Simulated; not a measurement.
# Straining ZnSnN2 (Pna2_1): density functionals against G0W0, part 2 of 5

Does the cheap functional get the change of gap under strain right for ZnSnN2 (Pna2_1)?

A semilocal functional, HSE06 and G0W0, plane waves, PAW. Known limits of the many-body steps: not at the basis limit; screening runs away on this mesh; d shell near the gap, gap tends to lie low; no spin-orbit coupling; coarse k mesh.

So far. Step 3 (Unstrained: PBE): The gap is direct, at Γ. The pressure of 4 GPa says that this functional would expand the cell; it is kept. Step 4 (Unstrained: G0W0): The gap on the mesh goes from 0.17 eV to 0.68 eV, a correction of +0.51 eV. Between the two edge states, bare exchange in place of the xc potential would open the gap by 7.73 eV, and correlation takes back 7.22 eV.

### Step 5. Unstrained: HSE06

The screened hybrid is the usual rung above semilocal functionals: a quarter of exact exchange, cut off beyond a few ångström.

This step: DFT, HSE06, plane waves, PAW; PAW set soft_1.

Contents of input.yaml:

```yaml
crystal:
  lattice:
    - [5.8542731, 0.0, 0.0]
    - [0.0, 6.7374542, 0.0]
    - [0.0, 0.0, 5.48058331]
  atoms:
    - { symbol: Zn, position: [0.5830040853, 0.8749687273, 0.9988359528] }
    - { symbol: Zn, position: [0.4169959147, 0.1250312727, 0.4988359528] }
    - { symbol: Zn, position: [0.9169959147, 0.3749687273, 0.4988359528] }
    - { symbol: Zn, position: [0.0830040853, 0.6250312727, 0.9988359528] }
    - { symbol: Sn, position: [0.5882834339, 0.3750662699, 0.9992781877] }
    - { symbol: Sn, position: [0.4117165661, 0.6249337301, 0.4992781877] }
    - { symbol: Sn, position: [0.9117165661, 0.8750662699, 0.4992781877] }
    - { symbol: Sn, position: [0.0882834339, 0.1249337301, 0.9992781877] }
    - { symbol: "N", position: [0.5831023642, 0.3734517169, 0.379240828] }
    - { symbol: "N", position: [0.4168976358, 0.6265482831, 0.879240828] }
    - { symbol: "N", position: [0.9168976358, 0.8734517169, 0.879240828] }
    - { symbol: "N", position: [0.0831023642, 0.1265482831, 0.379240828] }
    - { symbol: "N", position: [0.5791895146, 0.8766456735, 0.3726460416] }
    - { symbol: "N", position: [0.4208104854, 0.1233543265, 0.8726460416] }
    - { symbol: "N", position: [0.9208104854, 0.3766456735, 0.8726460416] }
    - { symbol: "N", position: [0.0791895146, 0.6233543265, 0.3726460416] }
kpoints:
  mp_grid: { grid: [2, 2, 2] }
  band_path:
    path:
      - [0.0, 0.0, 0.0]
      - [0.5, 0.0, 0.0]
      - [0.5, 0.5, 0.0]
      - [0.0, 0.5, 0.0]
      - [0.0, 0.0, 0.5]
      - [0.5, 0.0, 0.5]
      - [0.5, 0.5, 0.5]
      - [0.0, 0.5, 0.5]
    npoints: 1
hamiltonian:
  xc: hse06
  pseudopotentials: { kind: paw, paw: { folder: soft_1 } }
scf:
  occupations: { method: fixed }
  n_extra_bands: 9
output:
  eigenvalues: true
```

Launch:

```
dft run input.yaml --threads 2 --pin off --max-ram 92160MiB --backend cuda --events-out ev --progress --plain --runs-dir out --devices 1 --max-vram 13GiB
```

Numbers of over 12 decimals in the logs are rounded to 6 here.

The program printed:

```text
[...]
exact exchange: scf.exx.singularity resolves to wigner_seitz, which cuts the screened interaction at the faces of the exchange supercell's Wigner-Seitz cell, so that each pair interacts once, at the shortest of its separations (the periodic images that this leaves out come, for a point-like exchange hole, to about 0.001 eV on a filled level). The cut falls within the interaction's reach, and what an exchange supercel [...]
GPUs: using 1 of 1 available (devices: 1).
[...]
davidson cushion auto → on  (no smearing: the cushion is to keep the highest requested band from converging to the state above it; pin scf.eigensolver.cushion to override)
[...]
GPU FFT provider: cuFFT
GPU libraries: cuBLAS 13.8.2, cuFFT 12.4.0, cuSOLVER 12.3.4
Crystal: 16 atoms, lattice volume = 216.170 Å³
Basis set: ecut = 420 eV, 4231 PW (Γ)
Bands: 81, of which v1, the nominal top of the filled ones, is band 72 counted from 1 (71 counted from 0)
Symmetry: 4 space group operations
[...]
hybrid SCF converged: 2 outer / 11 inner (+9 warm-up), last move |dexx| = 8.52e-6 eV, tail = 2.64e-7 eV
Stability not checked: this state was not tested for a lower state beside it, because the functional holds exact exchange (a hybrid, or Hartree-Fock), whose exchange loop this test does not read (fock_operator; see scf.lower_state_search)
Free energy (F): -40459.737210 eV
Frozen-core exchange: fock
[...]
Internal energy: -40459.737210 eV  (E = F + TS)
E sigma→0 (E₀):  -40459.737210 eV
Fermi energy:    9.004851 eV
[...]
--- Band table (eV; the first three rows and the last of 8) ---
  k-point 0: bands = [... 68 lower, 8.0789, 8.9325, 8.9602, 9.0049, 10.3254, 13.0983, 14.0405, 14.4851, ... 5 higher]
  k-point 1: bands = [... 68 lower, 8.4612, 8.4612, 8.4985, 8.4985, 12.8063, 12.8063, 13.5888, 13.5888, ... 5 higher]
  k-point 2: bands = [... 68 lower, 8.3692, 8.3692, 8.5387, 8.5387, 12.4861, 12.4861, 14.7965, 14.7965, ... 5 higher]
  k-point 7: bands = [... 68 lower, 7.5019, 7.5019, 7.6854, 7.6854, 13.9710, 13.9710, 13.9777, 13.9777, ... 5 higher]
```

Run time: 62 s. Hardware: 1 × NVIDIA H100 80GB HBM3 (shared by 6 runs) with 2 threads of AMD EPYC 7R13 (Zen 3), shared host; peak memory 1.4 GiB; 67 s of CPU time.

This step gave:

* gap: 1.321 eV
* valence top at: Γ
* conduction bottom at: Γ
* least direct gap: 1.321 eV
* exact-exchange fraction: 0.25

The gap stands +1.14 eV against PBE.

### Step 6. Hydrostatic +0.5 %: relaxing the ions

This step: DFT, PBE, plane waves, PAW; PAW set soft_1.

The cell differs from the one that the last finished run ended in (a 5.854 → 5.884 Å, b 6.737 → 6.771 Å, c 5.481 → 5.508 Å).

Edit input.yaml of step 5 so:

```diff
@@ -2,5 +2,5 @@
   lattice:
-    - [5.8542731, 0.0, 0.0]
-    - [0.0, 6.7374542, 0.0]
-    - [0.0, 0.0, 5.48058331]
+    - [5.8835444655, 0.0, 0.0]
+    - [0.0, 6.771141471, 0.0]
+    - [0.0, 0.0, 5.5079862266]
   atoms:
@@ -23,21 +23,9 @@
 kpoints:
-  mp_grid: { grid: [2, 2, 2] }
-  band_path:
-    path:
-      - [0.0, 0.0, 0.0]
-      - [0.5, 0.0, 0.0]
-      - [0.5, 0.5, 0.0]
-      - [0.0, 0.5, 0.0]
-      - [0.0, 0.0, 0.5]
-      - [0.5, 0.0, 0.5]
-      - [0.5, 0.5, 0.5]
-      - [0.0, 0.5, 0.5]
-    npoints: 1
+  mp_grid: { grid: [4, 4, 4] }
 hamiltonian:
-  xc: hse06
+  xc: pbe
   pseudopotentials: { kind: paw, paw: { folder: soft_1 } }
 scf:
-  occupations: { method: fixed }
-  n_extra_bands: 9
-output:
-  eigenvalues: true
+  occupations: { method: fermi_dirac, width: 0.02 }
+relax:
+  f_tol: 0.01
```

The program printed:

```text
GPUs: using 1 of 1 available (devices: 1).
[...]
GPU FFT provider: cuFFT
GPU libraries: cuBLAS 13.8.2, cuFFT 12.4.0, cuSOLVER 12.3.4
Crystal: 16 atoms, lattice volume = 219.429 Å³
Basis set: ecut = 420 eV, 4319 PW (Γ), exchange–correlation on 80×96×80 points (8 copies of the dense FFT grid, shifted against one another)
Bands: 88, of which v1, the nominal top of the filled ones, is band 72 counted from 1 (71 counted from 0)
[...]
- { symbol: Sn, position: [0.087838, 0.124976, 0.999267] }
    - { symbol: N, position: [0.582870, 0.373754, 0.378811] }
    - { symbol: N, position: [0.417130, 0.626246, 0.878811] }
    - { symbol: N, position: [0.917130, 0.873754, 0.878811] }
    - { symbol: N, position: [0.082870, 0.126246, 0.378811] }
    - { symbol: N, position: [0.579821, 0.876359, 0.373080] }
    - { symbol: N, position: [0.420179, 0.123641, 0.873080] }
    - { symbol: N, position: [0.920179, 0.376359, 0.873080] }
    - { symbol: N, position: [0.079821, 0.623641, 0.373080] }
[key lines of the parts left out:]
SCF converged after 4 iterations
Free energy (F): -40444.268194 eV
Fermi energy:    9.654069 eV
```

It took 19 s on 1 × NVIDIA H100 80GB HBM3 (shared by 6 runs) with 2 threads; peak memory 1 GiB; 25 s of CPU time.

Hardly anything moved in the relaxation; the energy changed by under 0.2 meV an atom.

### Step 7. Hydrostatic +0.5 %: PBE

Contents of input.yaml:

```yaml
crystal:
  lattice:
    - [5.8835444655, 0.0, 0.0]
    - [0.0, 6.771141471, 0.0]
    - [0.0, 0.0, 5.5079862266]
  atoms:
    - { symbol: Zn, position: [0.5830109706, 0.8749985025, 0.9988420874] }
    - { symbol: Zn, position: [0.4169890294, 0.1250014975, 0.4988420874] }
    - { symbol: Zn, position: [0.9169890294, 0.3749985025, 0.4988420874] }
    - { symbol: Zn, position: [0.0830109706, 0.6250014975, 0.9988420874] }
    - { symbol: Sn, position: [0.5878384684, 0.3750239084, 0.9992672038] }
    - { symbol: Sn, position: [0.4121615316, 0.6249760916, 0.4992672038] }
    - { symbol: Sn, position: [0.9121615316, 0.8750239084, 0.4992672038] }
    - { symbol: Sn, position: [0.0878384684, 0.1249760916, 0.9992672038] }
    - { symbol: "N", position: [0.582870191, 0.3737539378, 0.3788112537] }
    - { symbol: "N", position: [0.417129809, 0.6262460622, 0.8788112537] }
    - { symbol: "N", position: [0.917129809, 0.8737539378, 0.8788112537] }
    - { symbol: "N", position: [0.082870191, 0.1262460622, 0.3788112537] }
    - { symbol: "N", position: [0.579820768, 0.8763585827, 0.3730804652] }
    - { symbol: "N", position: [0.420179232, 0.1236414173, 0.8730804652] }
    - { symbol: "N", position: [0.920179232, 0.3763585827, 0.8730804652] }
    - { symbol: "N", position: [0.079820768, 0.6236414173, 0.3730804652] }
kpoints:
  mp_grid: { grid: [4, 4, 4] }
  band_path:
    path:
      - [0.0, 0.0, 0.0]
      - [0.5, 0.0, 0.0]
      - [0.5, 0.5, 0.0]
      - [0.0, 0.5, 0.0]
      - [0.0, 0.0, 0.5]
      - [0.5, 0.0, 0.5]
      - [0.5, 0.5, 0.5]
      - [0.0, 0.5, 0.5]
    npoints: 1
hamiltonian:
  xc: pbe
  pseudopotentials: { kind: paw, paw: { folder: soft_1 } }
scf:
  occupations: { method: fermi_dirac, width: 0.02 }
  n_extra_bands: 9
output:
  eigenvalues: true
  forces: true
  stress: true
  write_density: true
  write_potential: true
  elf: true
  volumetric_format: npy
```

The program printed:

```text
[...]
GPUs: using 1 of 1 available (devices: 1).
[...]
GPU FFT provider: cuFFT
GPU libraries: cuBLAS 13.8.2, cuFFT 12.4.0, cuSOLVER 12.3.4
Crystal: 16 atoms, lattice volume = 219.429 Å³
Basis set: ecut = 420 eV, 4319 PW (Γ), exchange–correlation on 80×96×80 points (8 copies of the dense FFT grid, shifted against one another)
[...]
k-point 0: bands = [... 68 lower, 8.8152, 9.5042, 9.5443, 9.5811, 9.7233, 12.2891, 13.1583, 13.7986, ... 5 higher]
  k-point 1: bands = [... 68 lower, 8.8612, 8.8976, 9.4142, 9.4448, 11.0852, 12.2891, 12.6385, 13.7170, ... 5 higher]
  k-point 2: bands = [... 68 lower, 9.1120, 9.1120, 9.1447, 9.1447, 12.0576, 12.0576, 12.8997, 12.8997, ... 5 higher]
  k-point 26: bands = [... 68 lower, 8.2621, 8.2621, 8.4501, 8.4501, 13.1710, 13.1710, 13.2003, 13.2003, ... 5 higher]
[key lines of the parts left out:]
SCF converged after 11 iterations
Free energy (F): -40444.268194 eV
Fermi energy:    9.654063 eV
P = ⅓ Tr σ = 1.9176 GPa (19.176 kbar)
```

Elapsed: 14 s, on 1 × NVIDIA H100 80GB HBM3 (shared by 6 runs) with 2 threads; peak memory 1.2 GiB; 22 s of CPU time.

Numbers from this step:

| Quantity | Value |
| --- | --- |
| pressure | 1.918 GPa |
| gap | 0.1422 eV |
| valence top at | Γ |
| conduction bottom at | Γ |
| least direct gap | 0.1422 eV |

The gap is direct, at Γ.

### Step 8. Hydrostatic +0.5 %: G0W0

This step: G0W0 on PBE, plane waves, PAW; PAW set soft_1.

Edit input.yaml of step 7 so:

```diff
@@ -23,14 +23,3 @@
 kpoints:
-  mp_grid: { grid: [4, 4, 4] }
-  band_path:
-    path:
-      - [0.0, 0.0, 0.0]
-      - [0.5, 0.0, 0.0]
-      - [0.5, 0.5, 0.0]
-      - [0.0, 0.5, 0.0]
-      - [0.0, 0.0, 0.5]
-      - [0.5, 0.0, 0.5]
-      - [0.5, 0.5, 0.5]
-      - [0.0, 0.5, 0.5]
-    npoints: 1
+  mp_grid: { grid: [2, 2, 2] }
 hamiltonian:
@@ -39,11 +28,8 @@
 scf:
-  occupations: { method: fermi_dirac, width: 0.02 }
-  n_extra_bands: 9
-output:
-  eigenvalues: true
-  forces: true
-  stress: true
-  write_density: true
-  write_potential: true
-  elf: true
-  volumetric_format: npy
+  occupations: { method: fixed }
+gw:
+  n_empty_bands: 813
+  ecut_chi: 140
+  qp_bands: [v4, c4]
+  qp_kpoints: band_edges
+  screening: { model: contour_deformation }
```

The program printed:

```text
GPUs: using 1 of 1 available (devices: 1).
[...]
GPU FFT provider: cuFFT
GPU libraries: cuBLAS 13.8.2, cuFFT 12.4.0, cuSOLVER 12.3.4
Crystal: 16 atoms, lattice volume = 219.429 Å³
Basis set: ecut = 420 eV, 4319 PW (Γ)
Bands: 88, of which v1, the nominal top of the filled ones, is band 72 counted from 1 (71 counted from 0)
Symmetry: 4 space group operations
[...]
k-points: 8
[...]
0    76     13.8038    -9.5756    -4.5713   -14.2928  0.7593    13.9499    13.9498  root
[...]
7    73     13.1793   -11.2918    -4.6075   -16.2536  0.7386    13.5363    13.5335  root
     7    74     13.1793   -11.2918    -4.6075   -16.2536  0.7386    13.5363    13.5335  root
     7    75     13.2089   -11.0832    -4.5703   -15.9896  0.7387    13.5474    13.5451  root
     7    76     13.2089   -11.0832    -4.5703   -15.9896  0.7387    13.5474    13.5451  root
[key lines of the parts left out:]
SCF converged after 11 iterations
Free energy (F): -40444.071771 eV
Fermi energy:    9.595859 eV
```

The job ended after 49 s (1 × NVIDIA H100 80GB HBM3 (shared by 6 runs) with 2 threads; peak memory 2.8 GiB; 82 s of CPU time).

This step gave:

```yaml
bands_summed: 885
rpa_eps_infinity_on_this_mesh_eigenvalues: 1144, 1778, 3314
plane_waves_in_the_screening_matrix: 813
g0w0_gap_on_the_mesh: 0.6283 eV
k_of_the_valence_top: 0, 0, 0
k_of_the_conduction_bottom: 0, 0, 0
starting_gap_on_the_mesh: 0.1337 eV
least_direct_g0w0_gap_on_the_computed_points: 0.6283 eV
```

The gap on the mesh goes from 0.13 eV to 0.63 eV, a correction of +0.49 eV. Between the two edge states, bare exchange in place of the xc potential would open the gap by 7.61 eV, and correlation takes back 7.11 eV.

### Step 9. Hydrostatic +0.5 %: HSE06

This step: DFT, HSE06, plane waves, PAW; PAW set soft_1.

Edit input.yaml of step 8 so:

```diff
@@ -24,4 +24,15 @@
   mp_grid: { grid: [2, 2, 2] }
+  band_path:
+    path:
+      - [0.0, 0.0, 0.0]
+      - [0.5, 0.0, 0.0]
+      - [0.5, 0.5, 0.0]
+      - [0.0, 0.5, 0.0]
+      - [0.0, 0.0, 0.5]
+      - [0.5, 0.0, 0.5]
+      - [0.5, 0.5, 0.5]
+      - [0.0, 0.5, 0.5]
+    npoints: 1
 hamiltonian:
-  xc: pbe
+  xc: hse06
   pseudopotentials: { kind: paw, paw: { folder: soft_1 } }
@@ -29,7 +40,4 @@
   occupations: { method: fixed }
-gw:
-  n_empty_bands: 813
-  ecut_chi: 140
-  qp_bands: [v4, c4]
-  qp_kpoints: band_edges
-  screening: { model: contour_deformation }
+  n_extra_bands: 9
+output:
+  eigenvalues: true
```

The program printed:

```text
[...]
GPUs: using 1 of 1 available (devices: 1).
[...]
GPU FFT provider: cuFFT
GPU libraries: cuBLAS 13.8.2, cuFFT 12.4.0, cuSOLVER 12.3.4
Crystal: 16 atoms, lattice volume = 219.429 Å³
Basis set: ecut = 420 eV, 4319 PW (Γ)
Bands: 81, of which v1, the nominal top of the filled ones, is band 72 counted from 1 (71 counted from 0)
Symmetry: 4 space group operations
[...]
k-points: 8
[...]
Fermi energy:    8.772886 eV
[...]
--- Band table (eV; the first three rows and the last of 8) ---
  k-point 0: bands = [... 68 lower, 7.8687, 8.7036, 8.7295, 8.7729, 10.0416, 12.8092, 13.7495, 14.2284, ... 5 higher]
  k-point 1: bands = [... 68 lower, 8.2408, 8.2408, 8.2770, 8.2770, 12.5193, 12.5193, 13.3221, 13.3221, ... 5 higher]
  k-point 2: bands = [... 68 lower, 8.1485, 8.1485, 8.3188, 8.3188, 12.2062, 12.2062, 14.5710, 14.5710, ... 5 higher]
  k-point 7: bands = [... 68 lower, 7.3124, 7.3124, 7.4870, 7.4870, 13.6971, 13.6971, 13.7027, 13.7027, ... 5 higher]
[key lines of the parts left out:]
Free energy (F): -40459.700142 eV
```

Wall time 31 s (1 × NVIDIA H100 80GB HBM3 (shared by 6 runs) with 2 threads); peak memory 1.4 GiB; 44 s of CPU time.

This step gave:

```yaml
gap: 1.269 eV
valence_top_at: Γ
conduction_bottom_at: Γ
least_direct_gap: 1.269 eV
```

The gap stands +1.13 eV against PBE.

### Step 10. Hydrostatic -0.5 %: relaxing the ions

This step: DFT, PBE, plane waves, PAW; PAW set soft_1.

The cell differs from the one that the last finished run ended in (a 5.884 → 5.825 Å, b 6.771 → 6.704 Å, c 5.508 → 5.453 Å).

Contents of input.yaml:

```yaml
crystal:
  lattice:
    - [5.8250017345, 0.0, 0.0]
    - [0.0, 6.703766929, 0.0]
    - [0.0, 0.0, 5.4531803934]
  atoms:
    - { symbol: Zn, position: [0.5830040853, 0.8749687273, 0.9988359528] }
    - { symbol: Zn, position: [0.4169959147, 0.1250312727, 0.4988359528] }
    - { symbol: Zn, position: [0.9169959147, 0.3749687273, 0.4988359528] }
    - { symbol: Zn, position: [0.0830040853, 0.6250312727, 0.9988359528] }
    - { symbol: Sn, position: [0.5882834339, 0.3750662699, 0.9992781877] }
    - { symbol: Sn, position: [0.4117165661, 0.6249337301, 0.4992781877] }
    - { symbol: Sn, position: [0.9117165661, 0.8750662699, 0.4992781877] }
    - { symbol: Sn, position: [0.0882834339, 0.1249337301, 0.9992781877] }
    - { symbol: "N", position: [0.5831023642, 0.3734517169, 0.379240828] }
    - { symbol: "N", position: [0.4168976358, 0.6265482831, 0.879240828] }
    - { symbol: "N", position: [0.9168976358, 0.8734517169, 0.879240828] }
    - { symbol: "N", position: [0.0831023642, 0.1265482831, 0.379240828] }
    - { symbol: "N", position: [0.5791895146, 0.8766456735, 0.3726460416] }
    - { symbol: "N", position: [0.4208104854, 0.1233543265, 0.8726460416] }
    - { symbol: "N", position: [0.9208104854, 0.3766456735, 0.8726460416] }
    - { symbol: "N", position: [0.0791895146, 0.6233543265, 0.3726460416] }
kpoints:
  mp_grid: { grid: [4, 4, 4] }
hamiltonian:
  xc: pbe
  pseudopotentials: { kind: paw, paw: { folder: soft_1 } }
scf:
  occupations: { method: fermi_dirac, width: 0.02 }
relax:
  f_tol: 0.01
```

The program printed:

```text
GPUs: using 1 of 1 available (devices: 1).
[...]
GPU FFT provider: cuFFT
GPU libraries: cuBLAS 13.8.2, cuFFT 12.4.0, cuSOLVER 12.3.4
Crystal: 16 atoms, lattice volume = 212.944 Å³
Basis set: ecut = 420 eV, 4183 PW (Γ), exchange–correlation on 80×90×80 points (8 copies of the dense FFT grid, shifted against one another)
Bands: 88, of which v1, the nominal top of the filled ones, is band 72 counted from 1 (71 counted from 0)
[...]
- { symbol: Sn, position: [0.088766, 0.124866, 0.999301] }
    - { symbol: N, position: [0.583319, 0.373173, 0.379655] }
    - { symbol: N, position: [0.416681, 0.626827, 0.879655] }
    - { symbol: N, position: [0.916681, 0.873173, 0.879655] }
    - { symbol: N, position: [0.083319, 0.126827, 0.379655] }
    - { symbol: N, position: [0.578516, 0.876930, 0.372198] }
    - { symbol: N, position: [0.421484, 0.123070, 0.872198] }
    - { symbol: N, position: [0.921484, 0.376930, 0.872198] }
    - { symbol: N, position: [0.078516, 0.623070, 0.372198] }
[key lines of the parts left out:]
SCF converged after 6 iterations
Free energy (F): -40444.101478 eV
Fermi energy:    10.177740 eV
```

It took 10 s on 1 × NVIDIA H100 80GB HBM3 (shared by 6 runs) with 2 threads; peak memory 1 GiB.

No atom moved by 0.005 Å in the relaxation.

[end of part 2 of 5]

[Paths, hosts, dates, memory and timing lines, banners, echoed tables and standing remarks are left out of the program output.]

[Logs are printed without paths, hosts, clocks, repeated set-up lines and the standing remarks that a program may print on its own settings, such as how far it seeks lower states.]

[Runs of the session that timed out or met a known fault of the program may be left out.]

[Cells called generated may have been cut or substituted from an entry of the Crystallography Open Database or the Materials Project.]

[Hosts, paths, dates, database ids (printed as entryN), source tags and the programs' standing remarks are cut or masked in the printed files.]
